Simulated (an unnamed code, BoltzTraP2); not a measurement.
**Strain and the band edges of SiC (Moissanite 3C)**

What does a small strain do to the gap and valleys of SiC (Moissanite 3C)?

Program: the unnamed code. Level of theory: DFT PBE, scalar-relativistic, plane waves, PAW. Results are calculated unless marked as measured.

**What experiment says.**

For SiC, cubic 3C zincblende (literature value), “Insight into the structural, elastic and electronic properties of a new orthorhombic 6O-SiC polytype” (2020, pmc:7200658) quotes earlier work: band gap (indirect gap) 2.4 eV [literature value; measurement temperature and method not stated].

## Step 1: Starting point

Symmetry: F-43m, No. 216, cubic system. Conventional cell: a = 4.358 Å, b = 4.358 Å, c = 4.358 Å, α = 90.00°, β = 90.00°, γ = 90.00°. Nearest to Si lie 4 C at 1.89 Å. C has 4 Si at 1.89 Å nearest. Farther neighbours are not listed.

## Step 2: The cell as tabulated

The cell keeps its given size, so that the results do not carry the functional's error in volume. Symmetry or small forces leave the ions in place.

The input, input.yaml:

```yaml
crystal:
  lattice:
    - [0.0, 2.179, 2.179]
    - [2.179, 0.0, 2.179]
    - [2.179, 2.179, 0.0]
  atoms:
    - { symbol: Si, position: [0.0, 0.0, 0.0] }
    - { symbol: C, position: [0.75, 0.75, 0.75] }
kpoints:
  mp_grid: { grid: [10, 10, 10] }
hamiltonian:
  xc: pbe
scf:
  occupations: { method: gaussian, width: 0.02 }
output:
  forces: true
  stress: true
  eigenvalues: true
  populations: true
  write_density: true
  write_potential: true
  elf: true
  volumetric_format: npy
```

The run is started by

```bash
$ dft run input.yaml --threads 4 --pin off --max-ram 9216MiB --backend cpu --events-out ev --progress --plain --runs-dir out
```

Numbers of over 12 decimals in the logs are rounded to 6 here.

Output:

```text
Engine: dft, x86_64-unknown-linux-gnu
Pseudopotentials: kind: paw
Pseudopotential: Si, paw, valence charge 4, recommended cutoff 420 eV (normal), Si.paw
Pseudopotential: C, paw, valence charge 4, recommended cutoff 420 eV (normal), C.paw
Functional definition: PBE
  parameter kappa = 0.804
  parameter beta = 0.066725
  exchange = pbe_x(kappa = kappa, mu = beta*pi^2/3)
[...]
k-point 1: bands = ["-5.7288", "8.4712", "9.3460", "9.3460", "15.9607", "17.0320", "17.0320", "17.0581"]
  k-point 2: bands = ["-5.1514", "6.3515", "9.0392", "9.0392", "15.6774", "17.3902", "17.3902", "18.2526"]
  k-point 46: bands = ["-0.6988", "2.3441", "4.6856", "4.9084", "14.1642", "17.5362", "19.5053", "20.6798"]
--- Löwdin populations: 2 sites ---
  site symbol       q [e]
     0     Si      2.9459
     1      C      4.9773
  spilling = 0.009598 (of n_electrons = 8.000000)
[key lines of the parts left out:]
SCF converged after 6 iterations
Free energy (F): -887.156988 eV
Fermi energy:    10.159343 eV
P = ⅓ Tr σ = 3.2702 GPa (32.702 kbar)
```

Wall time 0.27 s (4 threads of Intel Xeon 6975P-C (Granite Rapids), shared host); peak memory 0.35 GiB.

This step gave:

| Property | Result |
| --- | --- |
| free energy | -887.1570 eV |
| pressure | 3.270 GPa |
| energy per atom | -443.5785 eV |
| volume per atom | 10.35 Å³ |
| VBM k | 0, 0, 0 |
| CBM k | 0, -0.5, -0.5 |
| gap on the ground-state mesh | 1.359 eV |
| direct gap on the ground-state mesh | 4.546 eV |

At this level the gap is 1.36 eV on the k-mesh of the self-consistent run, which can miss the band edges.

## Step 3: Effective masses

The curvature is taken from levels at small steps around each extremum, in 13 directions and at two step lengths.

input.yaml, the sections that differ from step 2:

```yaml
scf:
  occupations: { method: gaussian, width: 0.01 }
  n_extra_bands: 8
output:
  eigenvalues: true
  eigenstates:
    kpoints:
      - [0.0, -0.5, -0.5]
      - [0.0, -0.497225611, -0.497225611]
      - [0.002774389, -0.5, -0.497225611]
      - [0.002774389, -0.497225611, -0.5]
      - [0.001961789, -0.498038211, -0.496076421]
      - [-0.001961789, -0.498038211, -0.5]
      - [0.001961789, -0.496076421, -0.498038211]
      - [-0.001961789, -0.5, -0.498038211]
      [... 98 more points cut here ...]
checkpoint:
  read: start.run
  write: ck
  compress: false
  write_wavefunctions: false
  write_every: 100000
# crystal, kpoints, hamiltonian: as in step 2
```

Output:

```text
Warning: checkpoint.read: basis.xc_grid differs: saved 2, current 1 (points along each axis for each point of the dense box; where the key is left out runs that use forces, runs that use the stress, dielectric runs by a finite field, finite-displacement phonons, runs of phonons.displacement_patterns under a GGA or a meta-GGA, phonons by method: dfpt, dielectric runs by the response, runs on support functions, runs on [...]
[...]
Fermi energy:    10.159334 eV
[...]
--- Band table (eV; the first three rows and the last of 47) ---
  k-point 0: bands = [-5.9243, 9.4796, 9.4796, 9.4796, 15.6933, 16.7893, 16.7893, 16.7893, ... 4 higher]
  k-point 1: bands = [-5.7289, 8.4712, 9.3460, 9.3460, 15.9607, 17.0320, 17.0320, 17.0581, ... 4 higher]
  k-point 2: bands = [-5.1514, 6.3515, 9.0392, 9.0392, 15.6774, 17.3902, 17.3902, 18.2526, ... 4 higher]
  k-point 46: bands = [-0.6988, 2.3441, 4.6856, 4.9084, 14.1642, 17.5362, 19.5053, 20.6798, ... 4 higher]
[key lines of the parts left out:]
SCF converged after 2 iterations
Free energy (F): -887.156991 eV
```

Run time: 0.44 s. Hardware: 4 threads; peak memory 0.34 GiB; 1.4 s of CPU time.

This step gave:

| Item | Value |
| --- | --- |
| gap | 1.359 eV |
| least direct gap at the extrema | 4.546 eV |

Principal masses from central differences at 0.008 and 0.03 1/Å; none where several bands meet, where no mass tensor could be fitted or where the gap at the point is too small for a parabola. Band extrema:

```tsv
band	point	k1	k2	k3	valleys in the zone	degeneracy	E - E_VBM (eV)	direct gap there (eV)	m1 (m_e)	m2 (m_e)	m3 (m_e)	DOS mass of one valley (m_e)	conductivity mass (m_e)	non-parabolicity (1/eV)
conduction	X	0	-0.5	-0.5	3	1	1.359	4.546	0.218	0.218	0.631	0.311	0.279	-
valence	Γ	0	0	0	1	3	0	6.214	-	-	-	-	-	-
```

The refined gap is 1.359 eV, within a few meV of the value on the ground-state mesh. The valence top is threefold here, which spin–orbit coupling would split.

## Step 4: Strained cell: uniform, +0.5 %

Uniform scaling of the cell gives the volume potentials and the stiffness against it.

The cell differs from the one that the last finished run ended in (a 3.082 → 3.097 Å, b 3.082 → 3.097 Å, c 3.082 → 3.097 Å).

The input, input.yaml:

```yaml
crystal:
  lattice:
    - [0.0, 2.189895, 2.189895]
    - [2.189895, 0.0, 2.189895]
    - [2.189895, 2.189895, 0.0]
  atoms:
    - { symbol: Si, position: [0.0, 0.0, 0.0] }
    - { symbol: C, position: [0.75, 0.75, 0.75] }
kpoints:
  mp_grid: { grid: [8, 8, 8] }
hamiltonian:
  xc: pbe
scf:
  occupations: { method: gaussian, width: 0.01 }
  n_extra_bands: 8
output:
  forces: true
  stress: true
  eigenvalues: true
  eigenstates:
    kpoints: [[0.0, 0.5, 0.5], [0.5, 0.0, 0.5], [0.5, 0.5, 0.0], [0.0, 0.0, 0.0]]
  write_potential: true
  volumetric_format: npy
```

Output:

```text
[...]
Crystal: 2 atoms, lattice volume = 21.004 Å³
Basis set: ecut = 420 eV, 411 PW (Γ), exchange–correlation on 48×48×48 points (8 copies of the dense FFT grid, shifted against one another)
Bands: 12, of which v1, the nominal top of the filled ones, is band 4 counted from 1 (3 counted from 0)
Symmetry: 24 space group operations
[...]
k-points: 29 of 512 (time reversal used)
[...]
--- Band table (eV; the first three rows and the last of 29) ---
  k-point 0: bands = [-5.9940, 9.2934, 9.2934, 9.2934, 15.3325, 16.4990, 16.4990, 16.4990, ... 4 higher]
  k-point 1: bands = [-5.6929, 7.8132, 9.0931, 9.0931, 15.6103, 16.8471, 16.8471, 16.9894, ... 4 higher]
  k-point 2: bands = [-4.8129, 5.0272, 8.6894, 8.6894, 15.1438, 17.1083, 17.1083, 18.5036, ... 4 higher]
  k-point 28: bands = [-0.8219, 2.2910, 4.3735, 4.6655, 14.4802, 18.5854, 18.6082, 18.9972, ... 4 higher]
[key lines of the parts left out:]
SCF converged after 6 iterations
Free energy (F): -887.159167 eV
Fermi energy:    9.979411 eV
P = ⅓ Tr σ = -0.0005 GPa (-0.005 kbar)
```

Run time: 0.27 s. Hardware: 4 threads; peak memory 0.34 GiB; 0.7 s of CPU time.

From the run's Fermi level; bands 1 to 4 are filled. Levels at the listed points:

```tsv
k1	k2	k3	band 2 (eV)	band 3 (eV)	band 4 (eV)	band 5 (eV)	band 6 (eV)	band 7 (eV)
0	0.5	0.5	-8.437	-3.843	-3.843	0.686	3.587	13.16
0.5	0	0.5	-8.437	-3.843	-3.843	0.686	3.587	13.16
0.5	0.5	0	-8.437	-3.843	-3.843	0.686	3.587	13.16
0	0	0	-0.686	-0.686	-0.686	5.353	6.52	6.52
```

The pressure is 0.00 GPa.

The run ends at a pressure of 0.00 GPa.

## Step 5: Strained cell: uniform, -0.5 %

The same strain reversed: the difference of the two runs gives the linear term.

The cell differs from the one that the last finished run ended in (a 3.097 → 3.066 Å, b 3.097 → 3.066 Å, c 3.097 → 3.066 Å).

input.yaml, as its differences from that of step 4:

```diff
@@ -2,5 +2,5 @@
   lattice:
-    - [0.0, 2.189895, 2.189895]
-    - [2.189895, 0.0, 2.189895]
-    - [2.189895, 2.189895, 0.0]
+    - [0.0, 2.168105, 2.168105]
+    - [2.168105, 0.0, 2.168105]
+    - [2.168105, 2.168105, 0.0]
   atoms:
```

Output:

```text
[...]
Crystal: 2 atoms, lattice volume = 20.383 Å³
Basis set: ecut = 420 eV, 411 PW (Γ), exchange–correlation on 48×48×48 points (8 copies of the dense FFT grid, shifted against one another)
Bands: 12, of which v1, the nominal top of the filled ones, is band 4 counted from 1 (3 counted from 0)
Symmetry: 24 space group operations
[...]
k-points: 29 of 512 (time reversal used)
[...]
--- Band table (eV; the first three rows and the last of 29) ---
  k-point 0: bands = [-5.8520, 9.6709, 9.6709, 9.6709, 16.0601, 17.0849, 17.0849, 17.0849, ... 4 higher]
  k-point 1: bands = [-5.5436, 8.1829, 9.4698, 9.4698, 16.2765, 17.4385, 17.4385, 17.6323, ... 4 higher]
  k-point 2: bands = [-4.6414, 5.3521, 9.0632, 9.0632, 15.7873, 17.6740, 17.6740, 19.1463, ... 4 higher]
  k-point 28: bands = [-0.5231, 2.6265, 4.6150, 4.9278, 14.8997, 19.2307, 19.2904, 19.5098, ... 4 higher]
[key lines of the parts left out:]
SCF converged after 6 iterations
Free energy (F): -887.146272 eV
Fermi energy:    10.343333 eV
P = ⅓ Tr σ = 6.7637 GPa (67.637 kbar)
```

It took 0.26 s on 4 threads; peak memory 0.33 GiB.

From the run's Fermi level; bands 1 to 4 are filled. Levels at the listed points:

```tsv
k1	k2	k3	band 2 (eV)	band 3 (eV)	band 4 (eV)	band 5 (eV)	band 6 (eV)	band 7 (eV)
0	0.5	0.5	-8.519	-3.888	-3.888	0.6725	3.706	13.52
0.5	0	0.5	-8.519	-3.888	-3.888	0.6725	3.706	13.52
0.5	0.5	0	-8.519	-3.888	-3.888	0.6725	3.706	13.52
0	0	0	-0.6725	-0.6725	-0.6725	5.717	6.742	6.742
```

The pressure is 6.76 GPa.

The run ends at a pressure of 6.76 GPa.

## Step 6: Strained cell: along z, +0.5 %

A stretch along z lowers the symmetry: it can split degenerate edges and shift valleys on the z axis against those on x and y.

The cell differs from the one that the last finished run ended in (a 3.066 → 3.089 Å, b 3.066 → 3.089 Å, c 3.066 → 3.082 Å).

input.yaml, as its differences from that of step 5:

```diff
@@ -2,5 +2,5 @@
   lattice:
-    - [0.0, 2.168105, 2.168105]
-    - [2.168105, 0.0, 2.168105]
-    - [2.168105, 2.168105, 0.0]
+    - [0.0, 2.179, 2.189895]
+    - [2.179, 0.0, 2.189895]
+    - [2.179, 2.179, 0.0]
   atoms:
```

Output:

```text
[...]
Crystal: 2 atoms, lattice volume = 20.795 Å³
Basis set: ecut = 420 eV, 411 PW (Γ), exchange–correlation on 48×48×48 points (8 copies of the dense FFT grid, shifted against one another)
Bands: 12, of which v1, the nominal top of the filled ones, is band 4 counted from 1 (3 counted from 0)
Symmetry: 8 space group operations
[...]
k-points: 59 of 512 (time reversal used)
[...]
--- Band table (eV; the first three rows and the last of 59) ---
  k-point 0: bands = [-5.9472, 9.3953, 9.4294, 9.4294, 15.5731, 16.6880, 16.6880, 16.7010, ... 4 higher]
  k-point 1: bands = [-5.6437, 7.9351, 9.2028, 9.2323, 15.8310, 17.0404, 17.0418, 17.2030, ... 4 higher]
  k-point 2: bands = [-4.7564, 5.1346, 8.7910, 8.8346, 15.3555, 17.2743, 17.3161, 18.7163, ... 4 higher]
  k-point 58: bands = [-0.9770, 1.5941, 6.2768, 6.2768, 10.8114, 13.7829, 23.3931, 23.3931, ... 4 higher]
[key lines of the parts left out:]
SCF converged after 6 iterations
Free energy (F): -887.157393 eV
Fermi energy:    10.097861 eV
P = ⅓ Tr σ = 2.1561 GPa (21.561 kbar)
```

Elapsed: 0.37 s, on 4 threads; peak memory 0.36 GiB; 1.1 s of CPU time.

From the run's Fermi level; bands 1 to 4 are filled. Levels at the listed points:

```tsv
k1	k2	k3	band 2 (eV)	band 3 (eV)	band 4 (eV)	band 5 (eV)	band 6 (eV)	band 7 (eV)
0	0.5	0.5	-8.442	-3.878	-3.87	0.6685	3.599	13.2
0.5	0	0.5	-8.442	-3.878	-3.87	0.6685	3.599	13.2
0.5	0.5	0	-8.504	-3.821	-3.821	0.7135	3.685	13.3
0	0	0	-0.7025	-0.6685	-0.6685	5.475	6.59	6.59
```

The run ends at a pressure of 2.16 GPa.

## Step 7: Strained cell: along z, -0.5 %

The opposite sign, so that central differences cancel the even orders.

The cell differs from the one that the last finished run ended in (a 3.089 → 3.074 Å, b 3.089 → 3.074 Å, γ 59.8 → 60.2°).

input.yaml, as its differences from that of step 6:

```diff
@@ -2,4 +2,4 @@
   lattice:
-    - [0.0, 2.179, 2.189895]
-    - [2.179, 0.0, 2.189895]
+    - [0.0, 2.179, 2.168105]
+    - [2.179, 0.0, 2.168105]
     - [2.179, 2.179, 0.0]
```

Output:

```text
[...]
Crystal: 2 atoms, lattice volume = 20.589 Å³
Basis set: ecut = 420 eV, 411 PW (Γ), exchange–correlation on 48×48×48 points (8 copies of the dense FFT grid, shifted against one another)
Bands: 12, of which v1, the nominal top of the filled ones, is band 4 counted from 1 (3 counted from 0)
Symmetry: 8 space group operations
[...]
k-points: 59 of 512 (time reversal used)
[...]
--- Band table (eV; the first three rows and the last of 59) ---
  k-point 0: bands = [-5.8999, 9.5326, 9.5326, 9.5664, 15.8157, 16.8789, 16.8920, 16.8920, ... 4 higher]
  k-point 1: bands = [-5.5939, 8.0586, 9.3282, 9.3579, 16.0531, 17.2372, 17.2394, 17.4172, ... 4 higher]
  k-point 2: bands = [-4.6992, 5.2429, 8.9156, 8.9592, 15.5700, 17.4618, 17.5056, 18.9305, ... 4 higher]
  k-point 58: bands = [-0.8307, 1.7717, 6.3118, 6.3118, 10.8677, 13.8283, 23.6073, 23.6073, ... 4 higher]
[key lines of the parts left out:]
SCF converged after 6 iterations
Free energy (F): -887.153153 eV
Fermi energy:    10.217041 eV
P = ⅓ Tr σ = 4.4102 GPa (44.102 kbar)
```

The job ended after 0.36 s (4 threads; peak memory 0.35 GiB).

From the run's Fermi level; bands 1 to 4 are filled. Levels at the listed points:

```tsv
k1	k2	k3	band 2 (eV)	band 3 (eV)	band 4 (eV)	band 5 (eV)	band 6 (eV)	band 7 (eV)
0	0.5	0.5	-8.508	-3.855	-3.847	0.6964	3.699	13.33
0.5	0	0.5	-8.508	-3.855	-3.847	0.6964	3.699	13.33
0.5	0.5	0	-8.445	-3.905	-3.905	0.6506	3.611	13.39
0	0	0	-0.6844	-0.6844	-0.6506	5.599	6.662	6.675
```

The run ends at a pressure of 4.41 GPa.

## Step 8: Strained cell: shear along [111], +0.5 %

A shear along [111] gives the trigonal potential and C44. The ions follow it, since the sublattices can shift against each other.

The cell differs from the one that the last finished run ended in (a 3.074 → 3.097 Å, b 3.074 → 3.097 Å, c 3.082 → 3.097 Å, α 59.9 → 59.3°, β 59.9 → 59.3°, γ 60.2 → 59.3°).

input.yaml, the sections that differ from step 7:

```yaml
crystal:
  lattice:
    - [0.02179, 2.189895, 2.189895]
    - [2.189895, 0.02179, 2.189895]
    - [2.189895, 2.189895, 0.02179]
  atoms:
    - { symbol: Si, position: [0.0, 0.0, 0.0] }
    - { symbol: C, position: [0.75, 0.75, 0.75] }
relax:
  adjacent_minimum: "off"
  f_tol: 0.002
  max_steps: 30
# kpoints, hamiltonian, scf, output: as in step 7
```

Output:

```text
[...]
k-point 64: bands = [-2.4624, 0.8969, 8.5274, 8.5274, 15.1249, 16.8465, 16.8465, 19.5863, ... 4 higher]
--- Relaxed structure (4 steps of the walk, 4 accepted, 0 SCFs on fresh bases) ---
  F+E_penalty+E_count = -887.15113419 eV   max|allowed force component| = 5.163e-4 eV/Å
  atoms:
    - { symbol: Si, position: [-0.000478022, -0.000478022, -0.000478022] }
    - { symbol: C, position: [0.750478, 0.750478, 0.750478] }
[key lines of the parts left out:]
SCF converged after 2 iterations
Free energy (F): -887.151134 eV
Fermi energy:    10.183350 eV
P = ⅓ Tr σ = 3.3160 GPa (33.160 kbar)
```

Run time: 1.1 s. Hardware: 4 threads; peak memory 0.37 GiB.

From the run's Fermi level; bands 1 to 4 are filled. Levels at the listed points:

```tsv
k1	k2	k3	band 2 (eV)	band 3 (eV)	band 4 (eV)	band 5 (eV)	band 6 (eV)	band 7 (eV)
0	0.5	0.5	-8.499	-3.974	-3.799	0.6516	3.63	13.29
0.5	0	0.5	-8.499	-3.974	-3.799	0.6516	3.63	13.29
0.5	0.5	0	-8.499	-3.974	-3.799	0.6516	3.63	13.29
0	0	0	-0.8004	-0.6516	-0.6516	5.435	6.476	6.715
```

The relaxation ends 0.2 meV an atom lower, with a largest force component of 5.2e-4 eV/Å.

[end of part 1 of 2]

[Launcher and loader lines and one remark on files are left out of these logs.]

[Logs are printed without paths, hosts, clocks, repeated set-up lines and the standing remarks that a program may print on its own settings, such as how far it seeks lower states.]

[Hosts, paths, dates, database ids (printed as entryN), source tags and the programs' standing remarks are cut or masked in the printed files.]
